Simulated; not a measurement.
**Predicting a coupling of RbMnF3 from a short series in U**

One exchange coupling of RbMnF3 was computed for several values of U. Fit a simple law to all rows but one, and predict the row left out.

Method: PBEsol with U = 4 eV on Mn d; plane-wave spin-polarised DFT, collinear, default PAW files, exchange couplings from one run's states.

### 1. The starting structure

The structure is cubic, space group Pm-3m (No. 221). Conventional cell: a = 4.232 Å, b = 4.232 Å, c = 4.232 Å, α = 90.00°, β = 90.00°, γ = 90.00°. Nearest to Rb lie 12 F at 2.99 Å. Mn has 6 F at 2.12 Å nearest. Nearest to F lie 2 Mn at 2.12 Å and 4 Rb at 2.99 Å. Farther neighbours and most contacts between anions are not listed.

As a file:

```cif
data_structure
_symmetry_space_group_name_H-M 'P 1'
_symmetry_Int_Tables_number 1
_cell_length_a 8.4649
_cell_length_b 5.9856
_cell_length_c 5.9856
_cell_angle_alpha 60.000
_cell_angle_beta 45.000
_cell_angle_gamma 45.000
_cell_volume 151.64
loop_
_atom_site_label
_atom_site_type_symbol
_atom_site_fract_x
_atom_site_fract_y
_atom_site_fract_z
_atom_site_occupancy
Rb1 Rb 0.00000 0.00000 0.00000 1
Rb2 Rb 0.50000 0.00000 0.00000 1
Mn3 Mn 0.75000 0.50000 0.50000 1
Mn4 Mn 0.25000 0.50000 0.50000 1
F5 F 0.00000 0.00000 0.50000 1
F6 F 0.50000 0.00000 0.50000 1
F7 F 0.00000 0.50000 0.00000 1
F8 F 0.50000 0.50000 0.00000 1
F9 F 0.50000 0.50000 0.50000 1
F10 F 0.00000 0.50000 0.50000 1
```

### 2. The reference run

input.yaml

```yaml
crystal:
  lattice:
    - [8.46494428, 0.0, 0.0]
    - [4.23247214, 4.23247214, 0.0]
    - [4.23247214, 0.0, 4.23247214]
  atoms:
    - { symbol: Rb, position: [0.0, 0.0, 0.0] }
    - { symbol: Rb, position: [0.5, 0.0, 0.0] }
    - { symbol: Mn, position: [0.75, 0.5, 0.5], spin: 4.2 }
    - { symbol: Mn, position: [0.25, 0.5, 0.5], spin: -4.2 }
    - { symbol: F, position: [0.0, 0.0, 0.5] }
    - { symbol: F, position: [0.5, 0.0, 0.5] }
    - { symbol: F, position: [0.0, 0.5, 0.0] }
    - { symbol: F, position: [0.5, 0.5, 0.0] }
    - { symbol: F, position: [0.5, 0.5, 0.5] }
    - { symbol: F, position: [0.0, 0.5, 0.5] }
magnetization:
  spin_polarized: true
kpoints:
  mp_grid: { grid: [4, 8, 8] }
  band_path:
    path:
      - [0.0, 0.0, 0.0]
      - [0.0, 0.5, 0.0]
      - [0.25, 0.625, 0.25]
      - [0.75, 0.75, 0.375]
      - [0.0, 0.0, 0.0]
      - [0.5, 0.5, 0.5]
      - [0.5, 0.75, 0.25]
    npoints: 11
hamiltonian:
  xc: pbesol
  hubbard:
    sites: [{ species: Mn, l: d, u_eff: 4.0, starting_ns: occupation_matrices }]
scf:
  occupations: { method: fermi_dirac, width: 0.05 }
  lower_state_search: "off"
output:
  write_bands: true
  eigenstates:
    nscf_kmesh: { grid: [5, 10, 10] }
    top_band: c90
    exchange_couplings: { magnetic: [{ species: Mn }] }
checkpoint:
  read: ground.run
```

Command:

```console
$ dft run input.yaml --threads 8 --pin off --max-ram 15360MiB --backend cpu --events-out ev --progress --plain --runs-dir out
```

Numbers of over 12 decimals in the logs are rounded to 6 here.

Output:

```text
[...]
k-point 1 ↑: bands = [... 41 lower, 3.7172, 3.7172, 5.0496, 5.0651, 9.6596, 11.2884, 11.2884, 11.2983, ... 11 higher]
  k-point 2 ↑: bands = [... 41 lower, 3.8332, 3.8332, 5.0026, 5.0508, 10.3427, 11.3028, 11.3028, 11.3118, ... 11 higher]
  k-point 18 ↓: bands = [... 41 lower, 3.8125, 3.8125, 5.1352, 5.1352, 11.2981, 11.2981, 11.3008, 11.4979, ... 11 higher]
Occupation matrices written to <dir>
[key lines of the parts left out:]
SCF converged after 13 iterations
Magnetization: 0.0000 μB (45.0000 up, 45.0000 down)
Free energy (F): -18981.447706 eV
Fermi energy:    7.388211 eV
```

Wall time 3.8 min (8 threads of Arm Neoverse V2, shared host); peak memory 3.6 GiB.

The state is antiferromagnetic, the couplings are taken by the formula for constrained moments, and E = −Σ J_ij e_i·e_j over ordered pairs of unit vectors. The series follows the Mn–Mn pairs at 4.23 Å that are the strongest in this run. The other runs read the same saved state with another U_eff and converge it again.

### 3. The series

| U (eV) | J (meV) | mean-field temperature (K) | largest moment (μB) | cheapest rotation on the mesh | gap |
| --- | --- | --- | --- | --- | --- |
| 0 | -5.835 | 269 | 4.11 | not negative | open |
| 2.4 | ? | ? | ? | ? | ? |
| 4 | -2.078 | 94.1 | 4.21 | not negative | open |
| 5.6 | -1.347 | 60.6 | 4.23 | not negative | open |

The cheapest rotation is the lowest energy of a small turn of the moments; a negative one marks a state that is not the lowest by its couplings. Wanted: J at U = 2.4 eV.

### 4. The fit

As a first guess: antiferromagnetic exchange by virtual hops, direct or through an anion, goes as t²/(U + Δ) in its simplest form, with a hopping t and an offset Δ that U does not change. Then 1/|J| is a straight line in U: 1/|J| = a + b U.

| x = U | y = 1/\|J\| | x − x̄ | y − ȳ | fit |
| --- | --- | --- | --- | --- |
| 0 | 0.1714 | -3.20 | -0.294 | 0.1538 |
| 4 | 0.4812 | 0.800 | 0.0162 | 0.5428 |
| 5.6 | 0.7424 | 2.4 | 0.277 | 0.6984 |

With x̄ = 3.200 and ȳ = 0.4650, least squares gives b = Σ(x − x̄)(y − ȳ)/Σ(x − x̄)² = 0.09725 and a = ȳ − b x̄ = 0.1538. At x = 2.4 the line gives y = 0.3872, so J = -2.58 meV.

### 5. Summary of results

| Quantity | Value |
| --- | --- |
| J predicted by the fit | -2.58 meV |
| J of the withheld run | -3.13 meV |
| mean-field temperature of the withheld run | 143 K |
| largest moment of the withheld run | 4.18 μB |
| its cheapest rotation and gap | not negative, open |

**Reading.** The fit predicts -2.58 meV, and the withheld run gave -3.13 meV: a miss of 18 %. The line holds the rows used within 12 % of J, so the simple law is only rough over this range. No offset Δ is read from this fit.

**Limits.** Leaving out the upper third of the empty bands moves the rigid couplings by up to 5.7 % in these runs, a measure of how firm the rows are. Temperatures are mean-field values for classical spins, which lie above the model's own transition. Against total energies, these couplings put the other orders at 7.9 meV («antiferro q=(0,1/2,1/2) +−», self-consistent 7.4), 16 meV («antiferro q=(0,0,1/2) +−», self-consistent 16) and 25 meV («ferro +», self-consistent 25) a magnetic atom above «antiferro q=(1/2,1/2,1/2) +−» (free energies at a smearing of 0.05 eV; pairs out to 10.4 Å, the last 1 Å of which moves the sums by up to 0.0035 meV; q in fractions of the reciprocal vectors of the smallest cell). The cell is a computed entry of a database, at its computed volume; whether it is the phase that this substance takes at low temperature was not checked, so the results belong to this structure alone. The program's own search for lower states was off in the run that this rests on.

[Logs and program files are shortened in this print: banners, set-up blocks, solver, clock and traceback lines can be left out without a mark of their own.]

[Logs are printed without paths, hosts, clocks, repeated set-up lines and the standing remarks that a program may print on its own settings, such as how far it seeks lower states.]

[Hosts, paths, dates, database ids (printed as entryN), source tags and the programs' standing remarks are cut or masked in the printed files.]

[Where a cell is said to come from a database of computed structures, the database is the Materials Project.]
